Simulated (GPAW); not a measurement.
**How the form of the self-energy moves the gap of BN (R3m)**

Aim: compare treatments of exchange, screening and correlation for the gap of BN (R3m).

Main program and level: GPAW 26.7.0; LDA and many-body steps on it, plane waves.

### 1. The structure

It takes space group R3m (No. 160, trigonal). Conventional cell: a = 2.502 Å, b = 2.502 Å, c = 10.119 Å, α = 90.00°, β = 90.00°, γ = 120.00°. Nearest to B lie 3 N at 1.44 Å. N has 3 B at 1.44 Å nearest. Farther neighbours and most contacts between anions are not listed.

Structure file:

```cif
data_structure
_symmetry_space_group_name_H-M 'R3m:H'
_symmetry_Int_Tables_number 160
_cell_length_a 2.5022
_cell_length_b 2.5022
_cell_length_c 10.1188
_cell_angle_alpha 90.000
_cell_angle_beta 90.000
_cell_angle_gamma 120.000
_cell_volume 54.87
loop_
_atom_site_label
_atom_site_type_symbol
_atom_site_symmetry_multiplicity
_atom_site_Wyckoff_symbol
_atom_site_fract_x
_atom_site_fract_y
_atom_site_fract_z
_atom_site_occupancy
B1 B 3 a 0.00000 0.00000 0.00033 1
N1 N 3 a 0.66667 0.33333 0.00057 1
```

The cell and positions are those that the Materials Project relaxed with its own functionals (PBE, PBE+U or r2SCAN), kept fixed. This is not the form that BN usually takes at ambient conditions.

### 2. Empty states on the mesh, 8×8×8 mesh, 86 bands

This step: GPAW 26.7.0; DFT, LDA, plane waves, PAW.

The sums over transitions need many empty states on a uniform mesh; this step solves for them.

run.py

```python
import json
import numpy as np
from gpaw.mpi import world
from gpaw import GPAW

calc = GPAW('gs.gpw').fixed_density(kpts={'size': (8, 8, 8), 'gamma': True},
    parallel={'domain': 1, 'band': 1},
    txt='nscf.txt')
calc.diagonalize_full_hamiltonian(nbands=86)
calc.write('full.gpw', mode='all')
res = {}
kpts = calc.get_ibz_k_points()
res['kpts'] = kpts
res['eigenvalues'] = [calc.get_eigenvalues(kpt=k) for k in range(len(kpts))]
res['n_electrons'] = calc.get_number_of_electrons()

if world.rank == 0:
    with open('result.json', 'w') as f:
        json.dump(res, f, default=lambda x: x.tolist())
```

Command:

```sh
$ mpirun -n 4 gpaw python run.py
```

Numbers of over 12 decimals in the logs are rounded to 6 here.

The program printed:

```text
Diagonalizing LCAO Hamiltonian
Converting LCAO to pw mode
convergence criteria:
- Maximum integral of absolute [eigenst]ate change: 4e-08 eV^2 / valence electron
maximum number of iterations: 100

SCF iterations
|iter     |     time |      energy | eigst |  dens |
|iter:   1|  |             | +1.67 |       |
|iter:   2|  |             | +0.60 |       |
|iter:   3|  |             | -1.14 |       |
|iter:   4|  |             | -2.69 |       |
|iter:   5|  |             | -4.22 |       |
|iter:   6|  |             | -5.55 |       |
|iter:   7|  |             | -6.83 |       |
|iter:   8|  |             | -7.87c|       |
SCF steps: 8
  __  _  _
 | _ |_)|_||  |
 |__||  | ||/\| - 26.7.0

Input parameters:
  mode=PW(ecut=600.0),
  convergence={'density': 1e-06, 'bands': -3},
  gpts=array([21, 21, 21]),
  kpts=MonkhorstPack(size=(8, 8, 8), gamma=True),
  maxiter=100,
  nbands=11,
  occupations=Occupations(name='fermi-dirac', width=0.001, fixmagmom=False),
  parallel={'domain': 1, 'band': 1},
  xc=XC(name='LDA')
Matrix size: 615x615
# Writing to full.gpw (mode='all')
  [... matrices ...]

timing:  # [seconds]
  Total: 5.106  # ━━━━━━━━━━━━━━━━━━━━━━━━━━━━━━━━━━━━━━━━━━━━━━━━━━━━━━━━━━━
```

The job ended after 10 s (4 MPI ranks of Intel Xeon Platinum 8488C (Sapphire Rapids), shared host; peak memory 0.83 GiB; 39 s of CPU time).

Numbers from this step:

* gap: 4.106 eV
* k of the valence top: 0.5, 0.125, -0.125
* k of the conduction bottom: 0.5, 0.5, 0
* least direct gap: 4.809 eV
* k points computed: 65
* lowest point of the top converged band, above the valence top: 139.7441 eV

On this mesh the gap is 4.106 eV.

### 3. G0W0, Godby-Needs plasmon pole

Now the one-shot GW correction: screening in the RPA, then the self-energy of the levels asked for.

This step: G0W0 with a vertex from the rALDA kernel on LDA, plane waves, PAW.

run.py

```python
import json
import numpy as np
from gpaw.mpi import world
from gpaw.response.g0w0 import G0W0

gw = G0W0('full.gpw',
    filename='gw',
    kpts=[0, 22, 45, 60],
    bands=(2, 6),
    ecut=150,
    nbands=76,
    integrate_gamma='WS',
    ppa=True,
    xc='rALDA',
    fxc_mode=None,
    fxc_modes=['GWP', 'GWS', 'GWG'],
    do_GW_too=True)
gw.calculate()
res = {mode: {k: v for k, v in r.items() if k != 'sigma_eskwn'}
       for mode, r in gw.all_results.items()}

if world.rank == 0:
    with open('result.json', 'w') as f:
        json.dump(res, f, default=lambda x: x.tolist())
```

Command:

```sh
$ mpirun -n 4 gpaw python run.py
```

The program printed:

```text
Using integrator: PointIntegrator
FrequencyGridDescriptor(from 0.000+0.000j to 0.000+27.211j eV, 2 points)
Nonperiodic BCs:  [False False False]
Using integrator: PointIntegrator
FrequencyGridDescriptor(from 0.000+0.000j to 0.000+27.211j eV, 2 points)
Nonperiodic BCs:  [False False False]
  ___  _ _ _
 |   || | | |
 | | || | | |
 |__ ||_____|
 |___|

BZ k-points: Symmetries present (total): 6

  [... matrices ...]
512 k-points: 8 x 8 x 8 Monkhorst-Pack grid + [1/16,1/16,1/16]
65 k-points in the irreducible part of the Brillouin zone
       k-points in crystal coordinates                weights
   0:     0.00000000    0.00000000    0.00000000          1/512
   1:     0.12500000    0.00000000   -0.12500000          6/512
   2:     0.12500000    0.00000000    0.00000000          6/512
   3:     0.12500000    0.12500000   -0.12500000          6/512
   4:     0.12500000    0.12500000    0.00000000          6/512
   5:     0.12500000    0.12500000    0.12500000          2/512
   6:     0.25000000   -0.12500000   -0.12500000          6/512
   7:     0.25000000    0.00000000   -0.25000000          6/512
   8:     0.25000000    0.00000000   -0.12500000         12/512
   9:     0.25000000    0.00000000    0.00000000          6/512
          ...
  64:     0.50000000    0.50000000    0.50000000          1/512

Distributing spins, k-points and bands (1 x 4 x 4) over 4 processes
Number of blocks: 1

Quasi particle states:
k-points (IBZ indices): [0, 22, 45, 60]
Band range: (2, 6)
  [... matrices ...]
Computational parameters:
Plane wave cut-off: 150 eV
Number of bands: 76
Coulomb cutoff: None
Broadening: 0.1 eV

fxc modes: GW, GWG, GWP, GWS
Kernel: rALDA
Using Godby-Needs plasmon-pole approximation:
  Fitting energy: i*E0, E0 = 1.000 Hartree
Summing all q:

Calculating screened Coulomb potential
No Coulomb truncation
FrequencyGridDescriptor(from 0.000+0.000j to 0.000+27.211j eV, 2 points)
Removing empty qpoint cache files...

Calculating chi0 body with:
    Ground state adapter containing:
    Number of spins: 1
    Number of kpoints: 512
    Number of irreducible kpoints: 65
    Number of completely occupied states: 4
    Number of partially occupied states: 4
    Occupied states memory: 0.565247 M / cpu

    Linear response parametrization:
    q_c: [0.0, 0.0, 0.0]
    Number of frequency points: 2
    Planewave cutoff: 150.0
    Number of bands: 76
    Number of planewaves: 85
    Broadening (eta): 1e-06
    comm.size: 4
    kncomm.size: 4
    blockcomm.size: 1

    Memory estimate of potentially large arrays:
        chi0_wGG: 0.220490 M / cpu
Integrating chi0 body.

Symmetries of q_c:
    Direct symmetries (Uq -> q): 6
    Indirect symmetries (TUq -> q): 6
In total 12 allowed symmetries.

  [... matrices ...]
65 groups of equivalent kpoints. 87.3046875% reduction.

Integral kind: response function
Integrating chi0 head and wings.

Symmetries of q_c:
    Direct symmetries (Uq -> q): 6
    Indirect symmetries (TUq -> q): 6
In total 12 allowed symmetries.

  [... matrices ...]
65 groups of equivalent kpoints. 87.3046875% reduction.

Integral kind: response function wings
Calculating rALDA kernel at 150.0 eV cutoff
q point 0 complete
q point 1 complete
q point 2 complete
q point 3 complete
q point 4 complete
q point 5 complete
[...]
q point 12 complete
q point 13 complete
q point 14 complete
[... the further q-points ...]

Results:
f:      Occupation numbers
eps:     KS-eigenvalues [eV]
vxc:     KS vxc [eV]
exx:     Exact exchange [eV]
sigma:   Self-energies [eV]
dsigma:  Self-energy derivatives
Z:       Renormalization factors
qp:      QP-energies [eV]

k-point 0 (0): (0.000, 0.000, 0.000)                GWP
band       f     eps     vxc     exx   sigma  dsigma       Z      qp
                                                                  GWP
   2   1.000   2.299 -19.383 -23.602   3.222  -0.252   0.799   1.503
   3   1.000   2.299 -19.383 -23.602   3.222  -0.252   0.799   1.503
   4   0.000   8.429  -9.501  -4.834  -4.028  -0.185   0.844   8.968
   5   0.000  15.162 -15.520  -8.203  -5.190  -0.218   0.821  16.908
                                                                  GWS
   2   1.000   2.299 -19.383 -23.602   3.285  -0.221   0.819   1.535
   3   1.000   2.299 -19.383 -23.602   3.285  -0.221   0.819   1.535
[...]
GWG
[...]
GW
[...]
k-point 1 (22): (0.375, 0.000, -0.375)                GWP
band       f     eps     vxc     exx   sigma  dsigma       Z      qp
                                                                  GWP
[...]
GWS
[...]
GWG
[...]
GW
[...]
k-point 2 (45): (0.500, 0.125, -0.125)                GWP
band       f     eps     vxc     exx   sigma  dsigma       Z      qp
                                                                  GWP
[...]
GWS
[...]
GWG
[...]
GW
[...]
k-point 3 (60): (0.500, 0.500, 0.000)                GWP
band       f     eps     vxc     exx   sigma  dsigma       Z      qp
                                                                  GWP
[...]
GWS
[...]
GWG
[...]
GW
[...]
3   1.000   2.383 -15.922 -19.431   2.477  -0.247   0.802   1.555
   4   0.000   7.679 -11.559  -6.368  -3.983  -0.194   0.837   8.691
   5   0.000  13.479 -14.609  -8.137  -4.899  -0.208   0.828  14.781
```

Run time: 10 min. Hardware: 4 MPI ranks; peak memory 1.6 GiB.

Numbers from this step:

| Property | Result |
| --- | --- |
| gap with the vertex in the polarisability | 5.560 eV |
| gap with the vertex in the self-energy | 6.099 eV |
| gap with the vertex in both | 5.928 eV |
| G0W0 gap on the mesh | 5.764 eV |
| least direct G0W0 gap on the computed points | 6.615 eV |
| Z at the valence top | 0.8016 |
| Z at the conduction bottom | 0.8374 |
| starting gap on the mesh | 4.106 eV |
| k of the valence top | 0.5, 0.125, -0.125 |
| k of the conduction bottom | 0.5, 0.5, 0 |

The gap on the mesh goes from 4.11 eV to 5.76 eV, a correction of +1.66 eV.

### 4. G0W0 with rALDA vertex

run.py, as its differences from that of step 3:

```diff
@@ -9,4 +9,4 @@
     bands=(2, 6),
-    ecut=150,
-    nbands=76,
+    ecut=90,
+    nbands=35,
     integrate_gamma='WS',
@@ -14,5 +14,3 @@
     xc='rALDA',
-    fxc_mode=None,
-    fxc_modes=['GWP', 'GWS', 'GWG'],
-    do_GW_too=True)
+    fxc_mode='GWG')
 gw.calculate()
```

Command:

```sh
$ mpirun -n 4 gpaw python run.py
```

The program printed:

```text
Using integrator: PointIntegrator
FrequencyGridDescriptor(from 0.000+0.000j to 0.000+27.211j eV, 2 points)
Nonperiodic BCs:  [False False False]
Using integrator: PointIntegrator
FrequencyGridDescriptor(from 0.000+0.000j to 0.000+27.211j eV, 2 points)
Nonperiodic BCs:  [False False False]
  ___  _ _ _
 |   || | | |
 | | || | | |
 |__ ||_____|
 |___|

BZ k-points: Symmetries present (total): 6

  [... matrices ...]
512 k-points: 8 x 8 x 8 Monkhorst-Pack grid + [1/16,1/16,1/16]
65 k-points in the irreducible part of the Brillouin zone
       k-points in crystal coordinates                weights
   0:     0.00000000    0.00000000    0.00000000          1/512
   1:     0.12500000    0.00000000   -0.12500000          6/512
   2:     0.12500000    0.00000000    0.00000000          6/512
[...]
9:     0.25000000    0.00000000    0.00000000          6/512
          ...
  64:     0.50000000    0.50000000    0.50000000          1/512

Distributing spins, k-points and bands (1 x 4 x 4) over 4 processes
Number of blocks: 1

Quasi particle states:
k-points (IBZ indices): [0, 22, 45, 60]
Band range: (2, 6)
  [... matrices ...]
Computational parameters:
Plane wave cut-off: 90 eV
Number of bands: 35
Coulomb cutoff: None
Broadening: 0.1 eV

fxc modes: GWG
Kernel: rALDA
Using Godby-Needs plasmon-pole approximation:
  Fitting energy: i*E0, E0 = 1.000 Hartree
Summing all q:

Calculating screened Coulomb potential
No Coulomb truncation
FrequencyGridDescriptor(from 0.000+0.000j to 0.000+27.211j eV, 2 points)
Removing empty qpoint cache files...

Calculating chi0 body with:
    Ground state adapter containing:
    Number of spins: 1
    Number of kpoints: 512
    Number of irreducible kpoints: 65
    Number of completely occupied states: 4
[...]
Symmetries of q_c:
    Direct symmetries (Uq -> q): 6
    Indirect symmetries (TUq -> q): 6
In total 12 allowed symmetries.

  [... matrices ...]
65 groups of equivalent kpoints. 87.3046875% reduction.

Integral kind: response function
Integrating chi0 head and wings.

Symmetries of q_c:
    Direct symmetries (Uq -> q): 6
    Indirect symmetries (TUq -> q): 6
In total 12 allowed symmetries.

  [... matrices ...]
65 groups of equivalent kpoints. 87.3046875% reduction.

Integral kind: response function wings
Calculating rALDA kernel at 90.0 eV cutoff
q point 0 complete
q point 1 complete
q point 2 complete
[...]
q point 13 complete
q point 14 complete
[... the further q-points ...]

Results:
f:      Occupation numbers
eps:     KS-eigenvalues [eV]
vxc:     KS vxc [eV]
exx:     Exact exchange [eV]
sigma:   Self-energies [eV]
dsigma:  Self-energy derivatives
Z:       Renormalization factors
qp:      QP-energies [eV]

k-point 0 (0): (0.000, 0.000, 0.000)                GWG
band       f     eps     vxc     exx   sigma  dsigma       Z      qp
                                                                  GWG
   2   1.000   2.299 -19.383 -23.602   3.727  -0.229   0.814   1.898
   3   1.000   2.299 -19.383 -23.602   3.727  -0.229   0.814   1.898
   4   0.000   8.429  -9.501  -4.834  -3.342  -0.156   0.865   9.575
[...]
k-point 1 (22): (0.375, 0.000, -0.375)                GWG
band       f     eps     vxc     exx   sigma  dsigma       Z      qp
                                                                  GWG
[...]
k-point 2 (45): (0.500, 0.125, -0.125)                GWG
band       f     eps     vxc     exx   sigma  dsigma       Z      qp
                                                                  GWG
[...]
k-point 3 (60): (0.500, 0.500, 0.000)                GWG
band       f     eps     vxc     exx   sigma  dsigma       Z      qp
                                                                  GWG
[...]
4   0.000   7.679 -11.559  -6.368  -3.400  -0.180   0.847   9.196
   5   0.000  13.479 -14.609  -8.137  -4.314  -0.194   0.838  15.286
```

Wall time 3.4 min (4 MPI ranks); peak memory 1.4 GiB.

This step gave:

* quasiparticle gap on the mesh: 5.824 eV
* least direct quasiparticle gap on the computed points: 6.690 eV
* Z at the valence top: 0.8104
* Z at the conduction bottom: 0.8474
* starting gap on the mesh: 4.106 eV
* k of the valence top: 0.5, 0.125, -0.125
* k of the conduction bottom: 0.5, 0.5, 0

Against G0W0 in GPAW (8×8×8 mesh, 76 bands, screening to 150 eV, Godby-Needs plasmon pole), the gap moves by +0.061 eV.

### 5. The runs together

Times are wall times on 4 MPI ranks of Intel Xeon Platinum 8488C (Sapphire Rapids), shared host, good to a factor of about two.

| run | mesh | bands | screening cutoff (eV) | DFT gap (eV) | gap on the mesh (eV) | direct (eV) | time |
| --- | --- | --- | --- | --- | --- | --- | --- |
| G0W0, Godby-Needs plasmon pole | 8×8×8 | 76 | 150 | 4.106 | 5.764 | 6.615 | 10 min |
| G0W0 with rALDA vertex | 8×8×8 | 35 | 90 | 4.106 | 5.824 | 6.690 | 3.4 min |

### 6. Outcome

* G0W0, Godby-Needs plasmon pole: 5.764 eV
* G0W0 with rALDA vertex: 5.824 eV
* known limits: not at the basis limit

**Reading.** G0W0 with rALDA vertex: +0.061 eV against G0W0, Godby-Needs plasmon pole, at other bands or cutoff, so not like for like. With the rALDA kernel as a vertex the gap is 5.56 eV (in the polarisability), 6.10 eV (in the self-energy) and 5.93 eV (in both), against 5.76 eV without. Bands and cutoff are finite, so the gap is not at the basis limit. The miss can reach some tenths of an eV and take either sign; the mesh is an error of its own. These stock PAW sets were not made for GW.

[Paths, hosts, dates, memory and timing lines, banners, echoed tables and standing remarks are left out of the program output.]

[Logs are printed without paths, hosts, clocks, repeated set-up lines and the standing remarks that a program may print on its own settings, such as how far it seeks lower states.]

[Runs of the session that timed out or met a known fault of the program may be left out.]

[Hosts, paths, dates, database ids (printed as entryN), source tags and the programs' standing remarks are cut or masked in the printed files.]
